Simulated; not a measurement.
Computed results, one entry a study.

**Cu (fcc) as a reference phase**

The structure is cubic, space group Fm-3m (No. 225). Conventional cell: a = 3.580 Å, b = 3.580 Å, c = 3.580 Å, α = 90.00°, β = 90.00°, γ = 90.00°. Cu has 12 Cu at 2.53 Å nearest.

```xyz
1
Lattice="0.0000 1.7899 1.7899 1.7899 0.0000 1.7899 1.7899 1.7899 0.0000" Properties=species:S:1:pos:R:3 pbc="T T T"
Cu    0.0000    0.0000    0.0000
```

```
method                           : plane-wave PAW DFT, r2SCAN; relaxation of a reference phase for chemical potentials; PAW set soft_1
program                          : unnamed code
settings                         : cutoff 500 eV, 18×18×18 k-mesh, smearing width 0.05 eV, PAW set soft 1
cost                             : 1 run, 2.4 s in all on 8 threads of Arm Neoverse V2, shared host (the runs of this entry)
volume per atom, start and end   : 11.81 and 11.47 Å³
cell vectors at the end, lengths : 2.531, 2.531, 2.531 Å
```

The cell shrank by 2.9 % in volume. The energy per atom is on the program's own zero and has a meaning only in differences between runs alike.

[Logs are printed without paths, hosts, clocks, repeated set-up lines and the standing remarks that a program may print on its own settings, such as how far it seeks lower states.]

[Hosts, paths, dates, database ids (printed as entryN), source tags and the programs' standing remarks are cut or masked in the printed files.]
